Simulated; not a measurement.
## Bands by layer and vacuum level of the (110) face of fcc Ag (8-atom slab)

Aim: the bands that angle-resolved photoemission would see on the (110) face of fcc Ag (8-atom slab), and the vacuum level. Spin–orbit coupling is left out of the bands unless a step names it.

From the literature, measured:
- Band energy, Shockley-type surface state, relative to Fermi level: -0.055 eV (high-resolution photoemission; clean Ag(110) crystal, earlier characterisation; 300 K; surface state, not a bulk band; from the group's earlier home-laboratory measurement, cited to a reference). Quoted in “Natural linewidth analysis of d-band photoemission from Ag(110)”, 2000, arxiv:cond-mat/0010057.

Main program and level: unnamed code; DFT, PBEsol, plane-wave PAW, scalar-relativistic; PAW set soft_1.

Report form: the programs' logs are mostly left out.

### 1. The structure

It takes space group Fm-3m (No. 225, cubic). Conventional cell: a = 4.085 Å, b = 4.085 Å, c = 4.085 Å, α = 90.00°, β = 90.00°, γ = 90.00°. Ag has 12 Ag at 2.89 Å nearest.

### 2. The crystal that the slab is cut from

The crystal itself, as given and without relaxation, is the reference for what the surface changes.

The input, input.yaml:

```yaml
crystal:
  lattice:
    - [0.0, 2.04275, 2.04275]
    - [2.04275, 0.0, 2.04275]
    - [2.04275, 2.04275, 0.0]
  atoms:
    - { symbol: Ag, position: [0.0, 0.0, 0.0] }
kpoints:
  mp_grid: { grid: [10, 10, 10] }
scf:
  occupations: { method: fermi_dirac, width: 0.05 }
  n_extra_bands: 4
hamiltonian:
  xc: pbesol
  pseudopotentials: { kind: paw, paw: { folder: soft_1 }, xc_functional: pbe }
output:
  forces: true
  stress: true
```

Run with:

```console
dft run input.yaml --threads 8 --pin off --max-ram 22528MiB --backend cpu --events-out ev --progress --plain --runs-dir out
```

The job ended after 0.28 s (8 threads of Arm Neoverse V2, shared host; peak memory 0.26 GiB).

Numbers from this step:

```
free energy             : -7522.2881 eV
energy at zero smearing : -7522.2867 eV
smearing term TS        : 0.002696 eV
Fermi energy            : 17.00 eV
symmetry operations     : 48
pressure                : -2.261 GPa
```

At -2.3 GPa the cell is away from the equilibrium volume of this level: left free, it would shrink.

### 3. Relaxation

System of this step: Ag. The cell holds 8 atoms: 8 Ag. Its edges and angles: a = 4.085 Å, b = 2.889 Å, c = 23.111 Å, α = 90.0°, β = 90.0°, γ = 90.0°. It derives from Ag. How the cell was made: stoichiometric; both faces alike. Regions: L1, 1 atom (1 Ag); L2, 1 atom (1 Ag); L3, 1 atom (1 Ag); mid, 2 atoms (2 Ag); rest, 3 atoms (3 Ag). Vacuum lies along c.

The cut or typed positions aren't at rest, and spectra shift with geometry, so the relaxation comes first. 2 atoms are held to stand for the bulk.

The input, input.yaml:

```yaml
crystal:
  lattice:
    - [4.0855, 0.0, 0.0]
    - [0.0, 2.8888847545, 0.0]
    - [0.0, 0.0, 23.1110966409]
  atoms:
    - { symbol: Ag, position: [1.0, 0.0, 0.718749824] }
    - { symbol: Ag, position: [0.5, 0.5, 0.656249874] }
    - { symbol: Ag, position: [1.0, 0.0, 0.593749925] }
    - { symbol: Ag, position: [0.5, 0.5, 0.531249975] }
    - { symbol: Ag, position: [1.0, 0.0, 0.468750025] }
    - { symbol: Ag, position: [0.5, 0.5, 0.406250075] }
    - { symbol: Ag, position: [1.0, 0.0, 0.343750126] }
    - { symbol: Ag, position: [0.5, 0.5, 0.281250176] }
kpoints:
  mp_grid: { grid: [8, 10, 1] }
scf:
  occupations: { method: fermi_dirac, width: 0.05 }
  n_extra_bands: 8
hamiltonian:
  xc: pbesol
  pseudopotentials: { kind: paw, paw: { folder: soft_1 }, xc_functional: pbe }
output:
  forces: true
  write_potential: true
  volumetric_format: []
relax:
  f_tol: 0.03
  max_steps: 45
  constraints: [{ sites: [3, 4] }]
```

Elapsed: 13 s, on 8 threads; peak memory 1.4 GiB.

Step by step:

| step | energy less that of the first step (eV) | largest force component (eV/Å) |
| --- | --- | --- |
| 1 | 0.0000 | 0.4588 |
| 2 | -0.0799 | 0.0696 |
| 3 | -0.0812 | 0.0126 |

Forces are held to the 8 operations that the run works with; a distortion that breaks them can't arise in this run.

The atoms that moved most (Å):

| atom | dx | dy | dz | length |
| --- | --- | --- | --- | --- |
| Ag8 | 0.000 | 0.000 | 0.176 | 0.176 |
| Ag1 | 0.000 | 0.000 | -0.176 | 0.176 |
| Ag6 | 0.000 | 0.000 | 0.061 | 0.061 |
| Ag3 | 0.000 | 0.000 | -0.061 | 0.061 |
| Ag7 | 0.000 | 0.000 | 0.016 | 0.016 |
| Ag2 | 0.000 | 0.000 | -0.016 | 0.016 |

This step gave:

```
free energy               : -60176.6590 eV
energy at zero smearing   : -60176.6460 eV
smearing term TS          : 0.02608 eV
Fermi energy              : 6.382 eV
symmetry operations       : 8
work function, upper face : 4.312 eV
work function, lower face : 4.312 eV
```

The relaxation ends 10 meV an atom lower, with a largest force component of 0.013 eV/Å on the free atoms.

### 4. Bands by layer

The main run: bands along the zone's path, each state's share in the top and middle regions, the DOS and the planar potential.

The input, input.yaml:

```yaml
crystal:
  lattice:
    - [4.0855, 0.0, 0.0]
    - [0.0, 2.8888847545, 0.0]
    - [0.0, 0.0, 23.1110966409]
  atoms:
    - { symbol: Ag, position: [1.0, 0.0, 0.7111496233] }
    - { symbol: Ag, position: [0.5, 0.5, 0.6555645366] }
    - { symbol: Ag, position: [1.0, 0.0, 0.5911116463] }
    - { symbol: Ag, position: [0.5, 0.5, 0.531249975] }
    - { symbol: Ag, position: [1.0, 0.0, 0.468750025] }
    - { symbol: Ag, position: [0.5, 0.5, 0.4088883537] }
    - { symbol: Ag, position: [1.0, 0.0, 0.3444354634] }
    - { symbol: Ag, position: [0.5, 0.5, 0.2888503767] }
kpoints:
  mp_grid: { grid: [10, 14, 1] }
scf:
  occupations: { method: fermi_dirac, width: 0.05 }
  n_extra_bands: 10
hamiltonian:
  xc: pbesol
  pseudopotentials: { kind: paw, paw: { folder: soft_1 }, xc_functional: pbe }
output:
  forces: true
  write_potential: true
  volumetric_format: []
  dos:
    projected: true
    de: 0.05
    e_range: [-30, 12]
    method: { smearing: { sigma: 0.15, scheme: gaussian } }
  eigenstates:
    kpoints:
      - [0.5, 0.0, 0.0]
      - [0.45, 0.0, 0.0]
      - [0.4, 0.0, 0.0]
      - [0.35, 0.0, 0.0]
      - [0.3, 0.0, 0.0]
      - [0.25, 0.0, 0.0]
      # [... 40 more points ...]
      - [0.5, 0.07142857, 0.0]
      - [0.5, 0.03571429, 0.0]
    e_range: [-8.0, 4.0]
    unfold:
      supercell_matrix: [[1, 0, 0], [0, 1, 0], [0, 0, 1]]
      layers:
        axis: 3
        edges: [0.115773, 0.376662, 0.412188, 0.587812, 0.623338, 0.884226]
```

The job ended after 20 s (8 threads; peak memory 1.7 GiB; 2.6 min of CPU time).

This step gave:

- free energy: -60176.6679 eV
- energy at zero smearing: -60176.6564 eV
- smearing term TS: 0.02303 eV
- Fermi energy: 6.391 eV
- zero of energy: Fermi level
- share of occupied states in no projected shell: 0.0109 of the occupied states in the window
- DOS at the Fermi level: 2.662 states/eV/cell
- work function, upper face: 4.314 eV
- work function, lower face: 4.314 eV

A(k,E), total over k along the path and E. Zero: Fermi level.

Ten even steps from '_' (0.3 eV⁻¹) to '@' (14.5 eV⁻¹), each cell a mean:
```
__....__..__..____________........__..____________..__....__
..________..________________....__..____....__..__________..
____________________________......__....____..______..______
____________________________..........______..__..____..____
____....____________________..::............__..__..____..__
..__________________________..::......______..__..__..____..
____________________________..________________..........____
__....____________________..__________________............__
..................________..____________________..........::
................______..............______________..::::::..
++==------------------==++==++++============--::....::----++
@@@@%%##************##%%@@@@@@@@@@%%########%%##++====**%%@@
**##%%%%########%%%%@@@@%%##########****++++++####**######**
**####%%%%%%%%%%%%##%%**++========****++++++++**%%@@@@%%##**
%%%%%%@@@@@@%%%%####**++==------==++**##******##%%@@@@%%%%%%
%%%%######%%%%%%##**++++++++++======++##@@@@@@@@@@@@@@@@@@%%
============++********++++++****++++++++**############**====
================++**##******++++********++++======++++++++==
==========------------++++++++++++++++----::::::::..::--====
..::::::....................::::............____________....
______..........__..________________________________________
____________________________________________________________
```
Columns: k along the path (Å⁻¹) from 0 to 3.71; rows upwards: E (eV) from -7.7 to 2.03.

A(k,E), top over k along the path and E. Zero: Fermi level.

Values in eV⁻¹, 12 rows by 16 columns, each cell a mean:
```
0.73 0.52 0.51 0.44 0.32 0.11 0.26 0.56 0.56 0.53 0.35 0.39 0.38 0.44 0.47 0.77
0.24 0.34 0.24 0.12 0.10 0.24 0.17 0.46 0.66 0.57 0.51 0.42 0.45 0.32 0.44 0.20
0.48 0.54 0.36 0.26 0.33 0.20 0.19 0.42 0.76 0.55 0.40 0.38 0.49 0.48 0.37 0.55
0.42 0.34 0.21 0.24 0.17 0.21 0.27 0.41 0.30 0.22 0.15 0.17 0.44 0.55 0.52 0.32
0.61 0.52 0.41 0.40 0.42 0.35 0.37 0.43 0.22 0.20 0.19 0.18 0.28 0.60 0.67 0.68
1.49 1.02 1.05 1.07 0.95 0.99 1.40 1.31 1.28 1.17 1.22 1.17 0.62 0.57 1.03 1.45
3.10 3.19 2.80 2.75 2.99 3.27 3.51 3.52 3.54 3.21 2.58 2.41 2.84 2.31 2.65 3.09
2.86 3.17 3.49 3.35 3.03 2.82 2.10 1.65 1.68 2.27 2.59 2.56 2.73 3.65 3.21 2.83
2.54 2.36 2.41 2.64 2.87 2.70 2.37 2.04 1.96 2.06 2.74 3.23 3.44 3.41 3.21 2.66
1.73 1.70 1.63 1.56 1.69 1.90 2.06 2.12 2.12 2.07 1.79 1.59 1.48 1.48 1.64 1.76
0.77 0.85 0.82 0.78 0.69 0.60 0.63 0.78 0.79 0.61 0.49 0.46 0.37 0.28 0.40 0.69
0.13 0.19 0.29 0.33 0.26 0.15 0.12 0.13 0.13 0.12 0.11 0.11 0.10 0.09 0.11 0.13
```
Columns: k along the path (Å⁻¹) from 0 to 3.71; rows upwards: E (eV) from -7.7 to 2.03.

A(k,E), middle over k along the path and E. Zero: Fermi level.

Ten even steps from '0' (0.07 eV⁻¹) to '9' (5.29 eV⁻¹), each cell a mean:
```
000000100000010110100000000000
000001000000001001000001000000
000000000000001110000000001000
000000000000001101000000100100
000000000000001111112100010010
000000000000001222110010001001
000000000000001000000011101100
111000000000011000000001111110
111100000000010000000000111112
111001100001111111000000012121
432222222334545544444321112234
987665555557888886667776444578
678766667899877776554456655776
666777888776543356644445678766
778998776664333345776556898777
988899887544444444579999999999
444335677655556644457889887644
444344445797765556676555566655
555554444346766677754333323455
223211111121123321111111000112
001110001100000000000000000000
000011111000000000000000000000
```
Columns: k along the path (Å⁻¹) from 0 to 3.71; rows upwards: E (eV) from -7.7 to 2.03.

Peaks of A(k,E) at the labelled points: for each region the eleven nearest the zero at most, each over 6 % of that point's highest, and the highest may be left out; weight and spread sum the levels within three half widths or 0.3 eV, so near peaks share levels. Peaks of the spectral function, the first 40 of 103 rows:

| point | weight on | E (eV) | A (1/eV) | weight near the peak | rms spread of levels (eV) |
| --- | --- | --- | --- | --- | --- |
| X | total | -6.06 | 7.985 | 10 | 0.333 |
| X | total | -5.54 | 8.466 | 8 | 0.265 |
| X | total | -4.78 | 15.68 | 12 | 0.154 |
| X | total | -4.14 | 11.25 | 14 | 0.362 |
| X | total | -2.98 | 15.13 | 14 | 0.233 |
| X | total | -1.7 | 4.067 | 2 | 0 |
| X | total | -0.28 | 3.502 | 2 | 0 |
| X | total | 1.56 | 3.319 | 2 | 0 |
| X | top | -6.04 | 1.671 | 2.195 | 0.318 |
| X | top | -5.52 | 2.226 | 1.5 | 0.2 |
| X | top | -4.76 | 3.475 | 3.377 | 0.24 |
| X | top | -4.5 | 3.349 | 3.868 | 0.278 |
| X | top | -4.14 | 2.99 | 3.876 | 0.363 |
| X | top | -3.82 | 2.606 | 3.015 | 0.328 |
| X | top | -2.94 | 4.179 | 3.595 | 0.222 |
| X | top | -1.7 | 1.056 | 0.513 | 0 |
| X | top | -0.28 | 1.066 | 0.614 | 0 |
| X | top | 1.56 | 1.406 | 0.861 | 0 |
| X | middle | -6.32 | 2.946 | 2.804 | 0.18 |
| X | middle | -6.02 | 3.285 | 4.027 | 0.326 |
| X | middle | -5.58 | 2.868 | 2.815 | 0.244 |
| X | middle | -4.78 | 6.121 | 4.368 | 0.141 |
| X | middle | -4.14 | 3.924 | 4.22 | 0.348 |
| X | middle | -3.06 | 5.114 | 5.367 | 0.291 |
| X | middle | -1.7 | 1.572 | 0.807 | 0 |
| X | middle | -0.28 | 0.947 | 0.53 | 0 |
| Γ | total | -6.9 | 2.614 | 2 | 0.271 |
| Γ | total | -6.08 | 6.385 | 6 | 0.253 |
| Γ | total | -4.62 | 13.56 | 17 | 0.334 |
| Γ | total | -4.2 | 13.79 | 17 | 0.346 |
| Γ | total | -3.86 | 12.41 | 15 | 0.294 |
| Γ | total | -3 | 9.967 | 11 | 0.308 |
| Γ | total | -1.86 | 2.393 | 1 | 0 |
| Γ | total | -0.36 | 1.857 | 1 | 0 |
| Γ | total | 1.54 | 1.989 | 2 | 0.233 |
| Γ | total | 1.98 | 1.997 | 2 | 0.233 |
| Γ | top | -6.02 | 1.601 | 1.355 | 0.215 |
| Γ | top | -5.74 | 1.546 | 1.751 | 0.307 |
| Γ | top | -4.58 | 3.485 | 4.123 | 0.295 |
| Γ | top | -4.24 | 3.857 | 4.723 | 0.353 |

The DOS has structure finer than the step of the table below, so its rows give means over 0.5 eV, whole bins alone (the curve runs from -9.53 to 4.58 eV). Peaks (eV: height): total -5.83: 21.5, -4.53: 28.4, -3.02: 29.7; Ag 4d -4.53: 27.2, -3.02: 29.0; Ag 5s -6.03: 2.88, -1.62: 1.57, -0.33: 1.74, 1.57: 1.52; Ag 5p* 3.38: 2.02.

* holds the states left over by the projection beside any projected weight of its own. DOS against E, zero at the Fermi level; means over each step; values in states/eV/cell:

| E (eV) | total | Ag 4d | Ag 5s | Ag 5p* |
| --- | --- | --- | --- | --- |
| -8.5 | 0 | 0 | 0 | 0 |
| -8.0 | 0.0202 | 1.0e-4 | 0.0200 | 1.1e-4 |
| -7.5 | 0.377 | 0.00434 | 0.369 | 0.00273 |
| -7.0 | 0.728 | 0.0427 | 0.677 | 0.00826 |
| -6.5 | 3.81 | 2.37 | 1.42 | 0.0238 |
| -6.0 | 17.9 | 15.3 | 2.57 | 0.0921 |
| -5.5 | 18.0 | 16.7 | 1.16 | 0.138 |
| -5.0 | 22.2 | 21.1 | 0.930 | 0.169 |
| -4.5 | 25.9 | 24.7 | 0.981 | 0.231 |
| -4.0 | 22.7 | 21.8 | 0.703 | 0.191 |
| -3.5 | 24.1 | 23.4 | 0.563 | 0.133 |
| -3.0 | 26.2 | 25.5 | 0.619 | 0.0760 |
| -2.5 | 5.05 | 4.26 | 0.736 | 0.0453 |
| -2.0 | 1.50 | 0.653 | 0.791 | 0.0575 |
| -1.5 | 2.27 | 0.786 | 1.34 | 0.140 |
| -1.0 | 1.84 | 0.483 | 1.16 | 0.193 |
| -0.5 | 1.99 | 0.418 | 1.27 | 0.306 |
| 0.0 | 2.53 | 0.383 | 1.50 | 0.650 |
| 0.5 | 2.06 | 0.257 | 1.15 | 0.660 |
| 1.0 | 2.31 | 0.241 | 1.19 | 0.876 |
| 1.5 | 2.68 | 0.212 | 1.30 | 1.16 |
| 2.0 | 2.76 | 0.157 | 1.11 | 1.49 |
| 2.5 | 2.51 | 0.124 | 0.892 | 1.50 |
| 3.0 | 2.29 | 0.0924 | 0.728 | 1.47 |
| 3.5 | 2.34 | 0.0779 | 0.579 | 1.69 |
| 4.0 | 2.10 | 0.0968 | 0.765 | 1.24 |

Sums over each group's atoms; a table of it gives point samples, which can step over narrow peaks. Table of DOS of the group by E, zero at the Fermi level; 7 of 10 lines; values in states/eV:

| E (eV) | other layers: Ag 4d | middle: Ag 4d | layer 1: Ag 4d | layer 2: Ag 4d | layer 3: Ag 4d | other layers: Ag 5s | middle: Ag 5s |
| --- | --- | --- | --- | --- | --- | --- | --- |
| -8.5 | 0 | 0 | 0 | 0 | 0 | 0 | 0 |
| -8.0 | 1.7e-5 | 9.2e-6 | 5.8e-6 | 9.4e-6 | 0 | 0.00254 | 0.00402 |
| -7.5 | 0.00147 | 5.0e-4 | 5.8e-4 | 6.5e-4 | 2.4e-4 | 0.106 | 0.168 |
| -7.0 | 0.0137 | 0.00848 | 0.00346 | 0.00683 | 0.00340 | 0.201 | 0.213 |
| -6.5 | 0.409 | 0.600 | 0.0533 | 0.127 | 0.229 | 0.449 | 0.334 |
| -6.0 | 5.30 | 5.16 | 0.678 | 1.87 | 2.75 | 0.937 | 0.827 |
| -5.5 | 5.99 | 3.99 | 1.30 | 2.41 | 2.28 | 0.451 | 0.195 |
| -5.0 | 8.14 | 5.15 | 2.62 | 3.20 | 2.32 | 0.370 | 0.205 |
| -4.5 | 9.69 | 6.91 | 3.45 | 3.11 | 3.13 | 0.390 | 0.246 |
| -4.0 | 8.54 | 4.63 | 3.63 | 2.32 | 2.59 | 0.270 | 0.158 |
| -3.5 | 9.01 | 5.10 | 3.77 | 2.51 | 2.73 | 0.224 | 0.108 |
| -3.0 | 10.3 | 6.37 | 3.83 | 3.53 | 2.97 | 0.239 | 0.158 |
| -2.5 | 1.03 | 0.632 | 0.340 | 0.360 | 0.331 | 0.309 | 0.220 |
| -2.0 | 0.221 | 0.152 | 0.0678 | 0.0704 | 0.0831 | 0.273 | 0.174 |
| -1.5 | 0.270 | 0.183 | 0.0830 | 0.0778 | 0.109 | 0.505 | 0.246 |
| -1.0 | 0.184 | 0.125 | 0.0498 | 0.0669 | 0.0675 | 0.486 | 0.238 |
| -0.5 | 0.163 | 0.135 | 0.0383 | 0.0597 | 0.0652 | 0.506 | 0.355 |
| 0.0 | 0.137 | 0.0983 | 0.0404 | 0.0428 | 0.0534 | 0.602 | 0.283 |
| 0.5 | 0.0941 | 0.0603 | 0.0265 | 0.0318 | 0.0357 | 0.449 | 0.207 |
| 1.0 | 0.0905 | 0.0746 | 0.0253 | 0.0301 | 0.0350 | 0.499 | 0.272 |
| 1.5 | 0.0788 | 0.0613 | 0.0214 | 0.0317 | 0.0257 | 0.549 | 0.280 |
| 2.0 | 0.0568 | 0.0381 | 0.0153 | 0.0252 | 0.0163 | 0.433 | 0.214 |
| 2.5 | 0.0436 | 0.0317 | 0.0124 | 0.0170 | 0.0141 | 0.306 | 0.216 |
| 3.0 | 0.0333 | 0.0250 | 0.00864 | 0.0130 | 0.0116 | 0.270 | 0.198 |
| 3.5 | 0.0294 | 0.0206 | 0.00779 | 0.00957 | 0.0120 | 0.221 | 0.162 |
| 4.0 | 0.0351 | 0.0322 | 0.00651 | 0.0120 | 0.0166 | 0.287 | 0.234 |
| 4.5 | 0.0328 | 0.0162 | 0.00879 | 0.0135 | 0.0105 | 0.422 | 0.163 |

This run's widths, added to any smearing of the DOS itself: Gaussian 0.3 eV, Lorentzian 0.2 eV plus 0.08 an eV of depth. Intensity against binding energy, zero at the Fermi level; values in % of the maximum within 13 eV:

| binding energy (eV) | 21.2 eV | 40.8 eV | 60 eV | 1486.7 eV | 5950 eV |
| --- | --- | --- | --- | --- | --- |
| -1.0 | 1.25 | 1.19 | 1.19 | 1.29 | 1.51 |
| -0.5 | 1.64 | 1.54 | 1.54 | 1.71 | 2.23 |
| 0.0 | 3.17 | 2.74 | 2.76 | 3.58 | 7.52 |
| 0.5 | 4.63 | 4.08 | 4.12 | 5.37 | 11.3 |
| 1.0 | 5.92 | 5.45 | 5.49 | 6.67 | 12.1 |
| 1.5 | 8.72 | 8.19 | 8.23 | 9.56 | 15.2 |
| 2.0 | 13.5 | 12.9 | 13.0 | 14.1 | 17.9 |
| 2.5 | 37.4 | 36.4 | 36.4 | 38.0 | 40.5 |
| 3.0 | 92.8 | 91.7 | 91.7 | 93.1 | 93.6 |
| 3.5 | 99.4 | 99.5 | 99.5 | 99.4 | 99.5 |
| 4.0 | 96.4 | 95.8 | 95.8 | 96.6 | 97.4 |
| 4.5 | 95.9 | 92.1 | 92.1 | 97.1 | 98.9 |
| 5.0 | 84.6 | 79.6 | 79.6 | 86.3 | 88.8 |
| 5.5 | 68.2 | 61.0 | 61.1 | 70.7 | 75.1 |
| 6.0 | 50.2 | 42.0 | 42.1 | 53.4 | 60.3 |
| 6.5 | 22.9 | 18.9 | 18.9 | 24.8 | 30.3 |
| 7.0 | 9.45 | 8.07 | 8.09 | 10.3 | 13.7 |
| 7.5 | 5.15 | 4.51 | 4.52 | 5.59 | 7.48 |
| 8.0 | 3.34 | 2.97 | 2.97 | 3.56 | 4.44 |
| 8.5 | 2.37 | 2.13 | 2.13 | 2.50 | 2.94 |
| 9.0 | 1.79 | 1.62 | 1.62 | 1.87 | 2.14 |
| 9.5 | 1.41 | 1.28 | 1.28 | 1.47 | 1.65 |

Maxima picked by a test of local sharpness, so broad peaks and shoulders can be missing; peaks within 0.45 eV of a curve's cut are left out. Valence peaks, by row:

| photon energy (eV) | binding energy (eV) | height (% of the maximum within 13 eV) | main shell | its share (%) |
| --- | --- | --- | --- | --- |
| 21.2 | 4.45 | 96.14 | Ag 4d | 99.75 |
| 21.2 | 3.3 | 100 | Ag 4d | 99.85 |
| 40.8 | 3.3 | 100 | Ag 4d | 99.96 |
| 60 | 3.3 | 100 | Ag 4d | 99.94 |
| 1487 | 4.45 | 97.27 | Ag 4d | 99.22 |
| 1487 | 3.3 | 100 | Ag 4d | 99.46 |
| 5950 | 4.5 | 98.97 | Ag 4d | 94.62 |
| 5950 | 3.3 | 100 | Ag 4d | 96.28 |
| 5950 | 0.35 | 11.82 | Ag 5s | 63 |

The planar mean, electrostatic potential oscillates, so the rows of the table below give means over windows of 1 Å about each position, cut where the curve ends. Its maxima inside the range that stand out by 2 % of the span (Å: eV): 8.8: -5.28, 10.8: -5.43, 12.3: -5.43, 14.3: -5.28. Its minima: 7.4: -7.49, 10.1: -6.52, 11.6: -5.81, 13.0: -6.52, 15.7: -7.49.

From the Fermi level. Table of planar mean, electrostatic potential by z; means over each step:

| z (Å) | planar mean, electrostatic potential (eV) |
| --- | --- |
| 0 | 4.31 |
| 1 | 4.31 |
| 2 | 4.31 |
| 3 | 4.31 |
| 4 | 4.28 |
| 5 | 3.84 |
| 6 | -1.18 |
| 7 | -6.28 |
| 8 | -5.79 |
| 9 | -5.35 |
| 10 | -6.06 |
| 11 | -5.60 |
| 12 | -5.60 |
| 13 | -6.09 |
| 14 | -5.38 |
| 15 | -5.62 |
| 16 | -6.49 |
| 17 | -2.03 |
| 18 | 3.68 |
| 19 | 4.26 |
| 20 | 4.31 |
| 21 | 4.31 |
| 22 | 4.31 |

[end of part 1 of 2]

[Logs are printed without paths, hosts, clocks, repeated set-up lines and the standing remarks that a program may print on its own settings, such as how far it seeks lower states.]

[Hosts, paths, dates, database ids (printed as entryN), source tags and the programs' standing remarks are cut or masked in the printed files.]

[Maps of the electrostatic potential energy from the program leave out the sawtooth potential of an applied field or a dipole correction, so their vacuum need not be flat; work functions include it.]
